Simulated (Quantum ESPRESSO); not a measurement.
## PbF2 (Fluorocronite): functionals and potentials for phonons

Wanted: the same phonon run on PbF2 (Fluorocronite) at several levels.

Program: Quantum ESPRESSO 7.5. Level of theory: DFT LDA, scalar-relativistic, plane waves, PseudoDojo norm-conserving pseudopotentials. Results are calculated unless marked as measured.

Most raw output is cut from this account.

The database entry behind the starting cell differs from later determinations by our own check (0.1 to 0.3 % short, probably kX units), so it need not match the best structure at ambient conditions.

### Step 1. Starting point

It takes space group Fm-3m (No. 225, cubic). The conventional cell has a = 5.927 Å, b = 5.927 Å, c = 5.927 Å, α = 90.00°, β = 90.00°, γ = 90.00°. Pb has 8 F at 2.57 Å nearest. F has 4 Pb at 2.57 Å nearest. Farther neighbours and most contacts between anions are not listed.

### Step 2. A probe with smearing

A cheap run with smearing and empty bands tells whether the crystal has a gap, which decides between fixed occupations and smearing later on.

probe.in reads:

```
&control
   calculation = 'scf'
   prefix = 'x'
   outdir = './tmp'
   pseudo_dir = './pseudo'
   tprnfor = .true.
   tstress = .true.
   verbosity = 'high'
/
&system
   ibrav = 0
   nat = 3
   ntyp = 2
   ecutwfc = 84.0
   occupations = 'smearing'
   smearing = 'gaussian'
   degauss = 0.01
/
&electrons
   conv_thr = 1.0d-07
   mixing_beta = 0.7
   electron_maxstep = 100
/
ATOMIC_SPECIES
 Pb    207.2000  Pb.upf
 F      18.9984  F.upf
CELL_PARAMETERS angstrom
     0.000000000    2.963660000    2.963660000
     2.963660000    0.000000000    2.963660000
     2.963660000    2.963660000    0.000000000
ATOMIC_POSITIONS crystal
 Pb     0.000000000   0.000000000   0.000000000
 F      0.250000000   0.250000000   0.250000000
 F      0.750000000   0.750000000   0.750000000
K_POINTS automatic
 6 6 6 0 0 0
```

Run with:

```bash
$ OMP_NUM_THREADS=1 mpirun -n 4 pw.x -nk 4 -in probe.in > probe.out
```

Run time: 6.7 s. Hardware: 4 MPI ranks of Intel Xeon at 2.70GHz, shared host.

Numbers from this step:

* volume per atom: 17.35 Å³
* pressure: -4.54 GPa
* gap on the k-mesh: 4.286 eV

A gap of 4.3 eV opens on this mesh, so the crystal is taken as an insulator; the start stands at -4.5 GPa.

### Step 3. Relaxation

The relaxation runs at a cutoff a fifth above that of the response, since stress converges more slowly with the basis than frequencies do. Forces and stress are brought to rest with tight thresholds.

relax.in reads:

```
&control
   calculation = 'vc-relax'
   prefix = 'x'
   outdir = './tmp'
   pseudo_dir = './pseudo'
   tprnfor = .true.
   tstress = .true.
   forc_conv_thr = 2.0d-05
   etot_conv_thr = 1.0d-07
   nstep = 40
/
&system
   ibrav = 0
   nat = 3
   ntyp = 2
   ecutwfc = 101
   occupations = 'fixed'
   nbnd = 16
/
&electrons
   conv_thr = 1.0d-11
   mixing_beta = 0.7
   electron_maxstep = 100
/
&ions
/
&cell
   press_conv_thr = 0.2
/
ATOMIC_SPECIES
 Pb    207.2000  Pb.upf
 F      18.9984  F.upf
CELL_PARAMETERS angstrom
     0.000000000    2.963660000    2.963660000
     2.963660000    0.000000000    2.963660000
     2.963660000    2.963660000    0.000000000
ATOMIC_POSITIONS crystal
 Pb     0.000000000   0.000000000   0.000000000
 F      0.250000000   0.250000000   0.250000000
 F      0.750000000   0.750000000   0.750000000
K_POINTS automatic
 6 6 6 0 0 0
```

Run with:

```bash
$ OMP_NUM_THREADS=1 mpirun -n 4 pw.x -nk 4 -in relax.in > relax.out
```

The job ended after 43 s (4 MPI ranks; 2.8 min of CPU time).

Step by step:

```csv
step,energy less that of the first step (eV),largest force (eV/Å),pressure (GPa),volume (Å³)
1,0.0000,0.0000,-4.54,52.06
2,-0.0280,0.0000,-2.92,50.87
3,-0.0450,0.0000,-0.09,49.11
4,-0.0450,0.0000,0.01,49.06
5,-0.0450,0.0000,0.00,49.06
6,-0.0449,0.0000,0.00,49.06
```

```csv
"conventional cell, symmetrised",before,after,change
a (Å),5.927,5.811,-2.0 %
b (Å),5.927,5.811,-2.0 %
c (Å),5.927,5.811,-2.0 %
volume (Å³/atom),17.35,16.35,-5.8 %
```

The relaxed structure:

```cif
data_structure
_symmetry_space_group_name_H-M 'P 1'
_symmetry_Int_Tables_number 1
_cell_length_a 4.1090
_cell_length_b 4.1090
_cell_length_c 4.1090
_cell_angle_alpha 60.000
_cell_angle_beta 60.000
_cell_angle_gamma 60.000
_cell_volume 49.06
loop_
_atom_site_label
_atom_site_type_symbol
_atom_site_fract_x
_atom_site_fract_y
_atom_site_fract_z
_atom_site_occupancy
Pb1 Pb 0.00000 0.00000 0.00000 1
F2 F 0.25000 0.25000 0.25000 1
F3 F 0.75000 0.75000 0.75000 1
```

The last row of the table of steps is pw.x's closing run on a basis chosen anew for the final cell, so its energy can jump.

This step gave:

| Item | Value |
| --- | --- |
| volume per atom | 16.35 Å³ |
| pressure | 0 GPa |
| gap on the k-mesh | 4.283 eV |

The volume changes by -5.8 % from the cell with which this run began.

### Step 4. Self-consistent run for the response

Perturbation theory inherits every error of the wavefunctions, so the threshold is set near the limit of the arithmetic. With a gap, occupations are fixed, which also allows the response to an electric field.

scf.in reads:

```
&control
   calculation = 'scf'
   prefix = 'x'
   outdir = './tmp'
   pseudo_dir = './pseudo'
   tprnfor = .true.
   tstress = .true.
/
&system
   ibrav = 0
   nat = 3
   ntyp = 2
   ecutwfc = 84.0
   occupations = 'fixed'
   nbnd = 16
/
&electrons
   conv_thr = 1.0d-12
   mixing_beta = 0.7
   electron_maxstep = 100
/
ATOMIC_SPECIES
 Pb    207.2000  Pb.upf
 F      18.9984  F.upf
CELL_PARAMETERS angstrom
     0.000000000    2.905528757    2.905528757
     2.905528757    0.000000000    2.905528757
     2.905528757    2.905528757    0.000000000
ATOMIC_POSITIONS crystal
 Pb     0.000000000   0.000000000   0.000000000
 F      0.250000000   0.250000000   0.250000000
 F      0.750000000   0.750000000   0.750000000
K_POINTS automatic
 6 6 6 0 0 0
```

Run with:

```bash
$ OMP_NUM_THREADS=1 mpirun -n 4 pw.x -nk 4 -in scf.in > scf.out
```

Wall time 7.3 s (4 MPI ranks); 27 s of CPU time.

Read from the output:

| Quantity | Value |
| --- | --- |
| pressure | -0.006000 GPa |

The cell stands at -0.0060 GPa, close enough for phonons.

### Step 5. Linear response at Γ

At q = 0 one unit cell holds all displacements; symmetry groups them into irreducible representations that are solved one by one. The response to a field gives ε∞ and the Born charges, which polar modes need.

ph.in reads:

```
phonons
&inputph
   prefix = 'x'
   outdir = './tmp'
   fildyn = 'g.dyn'
   tr2_ph = 1.0d-18
   epsil = .true.
/
0.000000000000 0.000000000000 0.000000000000
```

Run with:

```bash
$ OMP_NUM_THREADS=1 mpirun -n 4 ph.x -nk 4 -in ph.in > ph.out
```

It took 2.7 min on 4 MPI ranks; 11 min of CPU time.

This step gave:

```
miss of the charge sum rule                                       : 9.90e-4 e
largest acoustic frequency at the zone centre before the sum rule : -1.09 cm⁻¹
highest optical zone-centre mode (no LO-TO term)                  : 261.8 cm⁻¹
lowest optical zone-centre mode                                   : 131.2 cm⁻¹
mean high-frequency dielectric constant                           : 3.444
largest Born charge in size (third of the trace)                  : 3.227 e
```

Born charge (rows field, columns displacement), before the sum rule (e), principal values of the symmetric part by kind of site:

```csv
atom,atoms with these values,low,middle,high,mean
Pb1,1,3.23,3.23,3.23,3.23
F2,2,-1.61,-1.61,-1.61,-1.61
```

In full for Pb1:

```
3.23 0.00 0.00
0.00 3.23 0.00
0.00 0.00 3.23
```

High-frequency dielectric tensor:

```
3.44 0.00 0.00
0.00 3.44 0.00
0.00 0.00 3.44
```

The acoustic modes at Γ come out as far as 1.1 cm⁻¹ from zero, where they should vanish, a small numerical error; the Born charges miss their sum rule by 9.9e-4 e, which is good.

### Step 6. Zone-centre analysis

A rigid shift of the crystal must cost nothing, but grids and finite bases break this; the acoustic sum rule is imposed before the matrix is diagonalised again. With Born charges the intensities follow, and the static dielectric tensor.

dynmat.in reads:

```
&input
   fildyn = 'g.dyn'
   asr = 'simple'
   fileig = 'dynmat.eig'
   lperm = .true.
/
```

Run with:

```bash
$ dynmat.x -in dynmat.in > dynmat.out
```

Run time: 0.73 s. Hardware: 1 thread.

This step gave:

```
lowest optical zone-centre mode : 131.3 cm⁻¹
mean static dielectric constant : 22.31
```

Unit eigenvectors of the mass-weighted matrix after the sum rule; no LO-TO term. The modes at Γ (shares of kinetic energy by element, %):

```csv
mode,frequency (cm⁻¹),symmetry,Pb %,F %
1,0.0,acoustic,85,15
2,0.0,acoustic,85,15
3,0.0,acoustic,85,15
4,131.3,T1u,15,85
5,131.3,T1u,15,85
6,131.3,T1u,15,85
7,261.8,T2g,0,100
8,261.8,T2g,0,100
9,261.8,T2g,0,100
```

Displacements in mode 6 (131.3 cm⁻¹), the largest set to 1:
```
Pb1 -0.18 -0.03 -0.01
F2   1.00  0.15  0.03
F3   1.00  0.15  0.03
```

Displacements in mode 8 (261.8 cm⁻¹), the largest set to 1:
```
Pb1  0.00  0.00  0.00
F2   0.00  0.00  1.00
F3   0.00  0.00 -1.00
```

Degenerate modes summed, no LO-TO term. Lines of the infrared spectrum (strongest = 100):

```csv
position (cm⁻¹),lines merged,label,"IR intensity, relative"
131,3,T1u,100
262,3,T2g,0.0
```

Static dielectric tensor (ions relaxed, fixed cell):

```
22.31  0.00  0.00
 0.00 22.31  0.00
 0.00  0.00 22.31
```

The rule moves no optical mode by more than 0.1 cm⁻¹.

### Step 7. Modes along a direction of q (1 0 0)

A longitudinal polar mode sets up a macroscopic field that stiffens it; the term hangs on the direction from which q goes to zero.

dynmat.in reads:

```
&input
   fildyn = 'g.dyn'
   asr = 'simple'
   fileig = 'dynmat.eig'
   q(1) = 1.0
   q(2) = 0.0
   q(3) = 0.0
/
```

Run with:

```bash
$ dynmat.x -in dynmat.in > dynmat.out
```

Run time: 0.69 s. Hardware: 1 thread.

Read from the output:

- highest mode moved by the LO-TO term: 334.2 cm⁻¹

Zone-centre frequencies as printed; negative means imaginary. Modes:

```csv
mode,frequency (cm⁻¹)
1,0
2,0
3,0
4,131.3
5,131.3
6,261.8
7,261.8
8,261.8
9,334.2
```

The field moves one mode, from 131 to 334 cm⁻¹; the others stay.

### Step 8. Relaxation, PBE, PseudoDojo NC

Each level has its own equilibrium cell, and frequencies belong to that cell.

The potential files change with the level, under the same file names as before.

This step: DFT PBE, scalar-relativistic, plane waves, PseudoDojo norm-conserving pseudopotentials (Quantum ESPRESSO 7.5).

relax.in: that of step 3 with these lines changed.

```diff
@@ -33,5 +33,5 @@
 CELL_PARAMETERS angstrom
-     0.000000000    2.963660000    2.963660000
-     2.963660000    0.000000000    2.963660000
-     2.963660000    2.963660000    0.000000000
+     0.000000000    2.905528757    2.905528757
+     2.905528757    0.000000000    2.905528757
+     2.905528757    2.905528757    0.000000000
 ATOMIC_POSITIONS crystal
```

Run with:

```bash
$ OMP_NUM_THREADS=1 mpirun -n 4 pw.x -nk 4 -in relax.in > relax.out
```

Run time: 63 s. Hardware: 4 MPI ranks.

Step by step:

```csv
step,energy less that of the first step (eV),largest force (eV/Å),pressure (GPa),volume (Å³)
1,0.0000,0.0000,8.07,49.06
2,-0.0775,0.0000,4.21,51.10
3,-0.1122,0.0000,0.74,53.42
4,-0.1135,0.0000,0.07,53.95
5,-0.1136,0.0000,0.00,54.00
6,-0.1136,0.0000,0.00,54.00
7,-0.1138,0.0000,0.00,54.00
```

```csv
"conventional cell, symmetrised",before,after,change
a (Å),5.811,6.000,+3.3 %
b (Å),5.811,6.000,+3.3 %
c (Å),5.811,6.000,+3.3 %
volume (Å³/atom),16.35,18.00,+10.1 %
```

The relaxed structure:

```
CELL_PARAMETERS angstrom
0.00000 3.00004 3.00004
3.00004 0.00000 3.00004
3.00004 3.00004 0.00000
ATOMIC_POSITIONS crystal
Pb 0.00000 0.00000 0.00000
F 0.25000 0.25000 0.25000
F 0.75000 0.75000 0.75000
```

This step gave:

```
volume per atom   : 18.00 Å³
pressure          : 0.002 GPa
gap on the k-mesh : 4.442 eV
```

The volume changes by +10.1 % from the cell with which this run began.

### Step 9. Self-consistent run for the response, PBE, PseudoDojo NC

scf.in: that of step 4 with these lines changed.

```diff
@@ -25,5 +25,5 @@
 CELL_PARAMETERS angstrom
-     0.000000000    2.905528757    2.905528757
-     2.905528757    0.000000000    2.905528757
-     2.905528757    2.905528757    0.000000000
+     0.000000000    3.000041139    3.000041139
+     3.000041139    0.000000000    3.000041139
+     3.000041139    3.000041139    0.000000000
 ATOMIC_POSITIONS crystal
```

Run with:

```bash
$ OMP_NUM_THREADS=1 mpirun -n 4 pw.x -nk 4 -in scf.in > scf.out
```

Run time: 11 s. Hardware: 4 MPI ranks; 43 s of CPU time.

Read from the output:

```
pressure : -0.004 GPa
```

### Step 10. Linear response at Γ, PBE, PseudoDojo NC

It starts from a fresh copy of the ground state of step 9.

ph.in is that of step 5.

Run with:

```bash
$ OMP_NUM_THREADS=1 mpirun -n 4 ph.x -nk 4 -in ph.in > ph.out
```

Run time: 3.6 min. Hardware: 4 MPI ranks.

Read from the output:

```
miss of the charge sum rule                                       : 0.001090 e
largest acoustic frequency at the zone centre before the sum rule : -0.89 cm⁻¹
highest optical zone-centre mode (no LO-TO term)                  : 238.3 cm⁻¹
lowest optical zone-centre mode                                   : 100.5 cm⁻¹
mean high-frequency dielectric constant                           : 3.272
largest Born charge in size (third of the trace)                  : 3.149 e
```

Born charge (rows field, columns displacement), before the sum rule (e), principal values of the symmetric part by kind of site:

```csv
atom,atoms with these values,low,middle,high,mean
Pb1,1,3.15,3.15,3.15,3.15
F2,2,-1.57,-1.57,-1.57,-1.57
```

In full for Pb1:

```
3.15 0.00 0.00
0.00 3.15 0.00
0.00 0.00 3.15
```

The acoustic modes at Γ come out as far as 0.9 cm⁻¹ from zero, where they should vanish, a small numerical error; the Born charges miss their sum rule by 0.0011 e, which is good.

### Step 11. Modes with the sum rule, PBE, PseudoDojo NC

dynmat.in reads:

```
&input
   fildyn = 'g.dyn'
   asr = 'simple'
   fileig = 'dynmat.eig'
   lperm = .true.
/
```

Run with:

```bash
$ dynmat.x -in dynmat.in > dynmat.out
```

Run time: 0.68 s. Hardware: 1 thread.

Read from the output:

| Property | Result |
| --- | --- |
| mean static dielectric constant | 31.15 |

Unit eigenvectors of the mass-weighted matrix after the sum rule; no LO-TO term. Modes at Γ, with each element's share of the kinetic energy:

```csv
mode,frequency (cm⁻¹),symmetry,Pb %,F %
1,0.0,acoustic,85,15
2,0.0,acoustic,85,15
3,0.0,acoustic,85,15
4,100.5,T1u,15,85
5,100.5,T1u,15,85
6,100.5,T1u,15,85
7,238.3,T2g,0,100
8,238.3,T2g,0,100
9,238.3,T2g,0,100
```

Displacements in mode 4 (100.5 cm⁻¹), the largest set to 1:
```
Pb1  0.00 -0.06 -0.18
F2   0.02  0.32  1.00
F3   0.02  0.32  1.00
```

Displacements in mode 7 (238.3 cm⁻¹), the largest set to 1:
```
Pb1  0.00  0.00  0.00
F2   1.00  0.00  0.00
F3  -1.00  0.00  0.00
```

With PBE and PseudoDojo NC the highest optical mode lies at 238 cm⁻¹, -9.0 % from the first level, in a cell 10.1 % larger.

### Step 12. Check by a frozen phonon, PBE, PseudoDojo NC

The atoms are moved along one mode, by 0.015 Å at most in any Cartesian component, and the restoring forces give its frequency without the response code: a check of the response kernel of this functional.

frozen.in reads:

```
&control
   calculation = 'scf'
   prefix = 'x'
   outdir = './tmp'
   pseudo_dir = './pseudo'
   tprnfor = .true.
/
&system
   ibrav = 0
   nat = 3
   ntyp = 2
   ecutwfc = 84.0
   occupations = 'fixed'
   nbnd = 16
/
&electrons
   conv_thr = 1.0d-11
   mixing_beta = 0.7
   electron_maxstep = 100
/
ATOMIC_SPECIES
 Pb    207.2000  Pb.upf
 F      18.9984  F.upf
CELL_PARAMETERS angstrom
     0.000000000    3.000041139    3.000041139
     3.000041139    0.000000000    3.000041139
     3.000041139    3.000041139    0.000000000
ATOMIC_POSITIONS crystal
 Pb     0.000000000   0.000000000   0.000000000
 F      0.253960463   0.248963808   0.251039468
 F      0.746039537   0.751036192   0.748960532
K_POINTS automatic
 6 6 6 0 0 0
```

Run with:

```bash
$ OMP_NUM_THREADS=1 mpirun -n 4 pw.x -nk 4 -in frozen.in > frozen.out
```

It took 35 s on 4 MPI ranks; 2.3 min of CPU time.

Numbers from this step:

| Property | Result |
| --- | --- |
| gap on the k-mesh | 4.404 eV |
| frequency from the forces | 238.3 cm⁻¹ |
| frequency from linear response | 238.3 cm⁻¹ |

The forces give 238.3 cm⁻¹ against 238.3 cm⁻¹ from linear response after the sum rule.

### Step 13. Check by a frozen phonon, PBE, PseudoDojo NC

frozen.in: that of step 12 with these lines changed.

```diff
@@ -28,5 +28,5 @@
 ATOMIC_POSITIONS crystal
- Pb     0.000000000   0.000000000   0.000000000
- F      0.253960463   0.248963808   0.251039468
- F      0.746039537   0.751036192   0.748960532
+ Pb    -0.000595216  -0.000321742   0.000304390
+ F      0.253245315   0.251754617   0.248340620
+ F      0.753245315   0.751754617   0.748340620
 K_POINTS automatic
```

Elapsed: 45 s, on 4 MPI ranks.

This step gave:

```
gap on the k-mesh              : 4.442 eV
frequency from the forces      : 100.5 cm⁻¹
frequency from linear response : 100.5 cm⁻¹
```

The forces give 100.5 cm⁻¹ against 100.5 cm⁻¹ from linear response after the sum rule.

### Step 14. Modes along a direction of q (0 0 1)

dynmat.in reads:

```
&input
   fildyn = 'g.dyn'
   asr = 'simple'
   fileig = 'dynmat.eig'
   q(1) = 0.0
   q(2) = 0.0
   q(3) = 1.0
/
```

Run with:

```bash
$ dynmat.x -in dynmat.in > dynmat.out
```

Elapsed: 0.66 s, on 1 thread.

Read from the output:

| Item | Value |
| --- | --- |
| highest mode moved by the LO-TO term | 310.0 cm⁻¹ |

Zone-centre frequencies as printed; negative means imaginary. Modes:

```csv
mode,frequency (cm⁻¹)
1,0
2,0
3,0
4,100.5
5,100.5
6,238.3
7,238.3
8,238.3
9,310
```

The field moves one mode, from 100 to 310 cm⁻¹; the others stay.

### Step 15. Relaxation, PBEsol, PseudoDojo NC

The potential files change with the level, under the same file names as before.

This step: DFT PBEsol, scalar-relativistic, plane waves, PseudoDojo norm-conserving pseudopotentials (Quantum ESPRESSO 7.5).

relax.in is that of step 8.

Run with:

```bash
$ OMP_NUM_THREADS=1 mpirun -n 4 pw.x -nk 4 -in relax.in > relax.out
```

The job ended after 46 s (4 MPI ranks).

Step by step:

```csv
step,energy less that of the first step (eV),largest force (eV/Å),pressure (GPa),volume (Å³)
1,0.0000,0.0000,3.86,49.06
2,-0.0180,0.0000,2.08,50.03
3,-0.0260,0.0000,0.32,51.12
4,-0.0262,0.0000,0.01,51.32
5,-0.0262,0.0000,0.00,51.33
6,-0.0263,0.0000,0.00,51.33
```

```csv
"conventional cell, symmetrised",before,after,change
a (Å),5.811,5.899,+1.5 %
b (Å),5.811,5.899,+1.5 %
c (Å),5.811,5.899,+1.5 %
volume (Å³/atom),16.35,17.11,+4.6 %
```

The relaxed structure:

```xyz
3
Lattice="0.0000 2.9496 2.9496 2.9496 0.0000 2.9496 2.9496 2.9496 0.0000" Properties=species:S:1:pos:R:3 pbc="T T T"
Pb    0.0000    0.0000    0.0000
F     1.4748    1.4748    1.4748
F     4.4245    4.4245    4.4245
```

Read from the output:

* volume per atom: 17.11 Å³
* pressure: 0.002 GPa
* gap on the k-mesh: 4.338 eV

The volume changes by +4.6 % from the cell with which this run began.

### Step 16. Self-consistent run for the response, PBEsol, PseudoDojo NC

scf.in: that of step 9 with these lines changed.

```diff
@@ -25,5 +25,5 @@
 CELL_PARAMETERS angstrom
-     0.000000000    3.000041139    3.000041139
-     3.000041139    0.000000000    3.000041139
-     3.000041139    3.000041139    0.000000000
+     0.000000000    2.949644429    2.949644429
+     2.949644429    0.000000000    2.949644429
+     2.949644429    2.949644429    0.000000000
 ATOMIC_POSITIONS crystal
```

Run with:

```bash
$ OMP_NUM_THREADS=1 mpirun -n 4 pw.x -nk 4 -in scf.in > scf.out
```

It took 7.7 s on 4 MPI ranks.

This step gave:

```yaml
pressure: -0.004 GPa
```

[end of part 1 of 2]

[Host names and launcher messages were left out of these logs when they were recorded.]

[Logs are printed without paths, hosts, clocks, repeated set-up lines and the standing remarks that a program may print on its own settings, such as how far it seeks lower states.]

[Hosts, paths, dates, database ids (printed as entryN), source tags and the programs' standing remarks are cut or masked in the printed files.]
